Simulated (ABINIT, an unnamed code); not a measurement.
An input for ABINIT 10.8.3 (K2PtC2 (P-3m1)):

```
acell 3*1.0 Angstrom
rprim 
  5.138339320813 -0.000000000003 0.000000000000
  -2.569169660404 4.449932385090 0.000000000000
  0.000000000000 0.000000000000 5.194543300000
ntypat 3
znucl 19 78 6
natom 5
typat 1 1 2 3 3
xred 
  0.333333333333 0.666666666667 0.778237730000
  0.666666666667 0.333333333333 0.221762270000
  0.000000000000 0.000000000000 0.500000000000
  0.000000000000 0.000000000000 0.877886530000
  0.000000000000 0.000000000000 0.122113470000
pp_dirpath "pseudos"
pseudos "K.upf, Pt.upf, C.upf"
ecut 37
ngkpt 3 3 4
nshiftk 1
shiftk 0 0 0
kptopt 1
chksymbreak 0
istwfk *1
occopt 1
irdwfk 1
optdriver 4
nband 100
gwcalctyp 0
ecutsigx 37
symsigma 1
nkptgw 3
kptgw 
  0.0000000000 0.0000000000 0.5000000000
  0.3333333333 0.0000000000 0.5000000000
  0.0000000000 0.0000000000 0.0000000000
bdgw 
  21 24
  21 24
  21 24
ecuteps 4.2
irdscr 1
ppmodel 1
indata_prefix "in"
outdata_prefix "out"
tmpdata_prefix "tmp"
```

```sh
OMP_NUM_THREADS=1 mpirun -n 4 abinit run.abi > log
```

Estimate wall time and host memory on 4 MPI ranks of Arm Neoverse V2, shared host.

It took 27 s; on shared hardware allow 13 s to 54 s. Peak host memory was 1.4 GiB.

[Paths, hosts, dates, memory and timing lines, banners, echoed tables and standing remarks are left out of the program output.]

[Logs are printed without paths, hosts, clocks, repeated set-up lines and the standing remarks that a program may print on its own settings, such as how far it seeks lower states.]

[Runs of the session that timed out or met a known fault of the program may be left out.]

[Hosts, paths, dates, database ids (printed as entryN), source tags and the programs' standing remarks are cut or masked in the printed files.]

[G0W0 gaps are taken among the corrected bands and points alone; a level outside them can change the order at an edge.]

[Where the unnamed code stands beside ABINIT at settings called matched, ABINIT's density can come from a denser mesh and the files from another edition; pairs whose starting gaps differed by over 0.03 eV were left out, so agreement reads better than it is.]
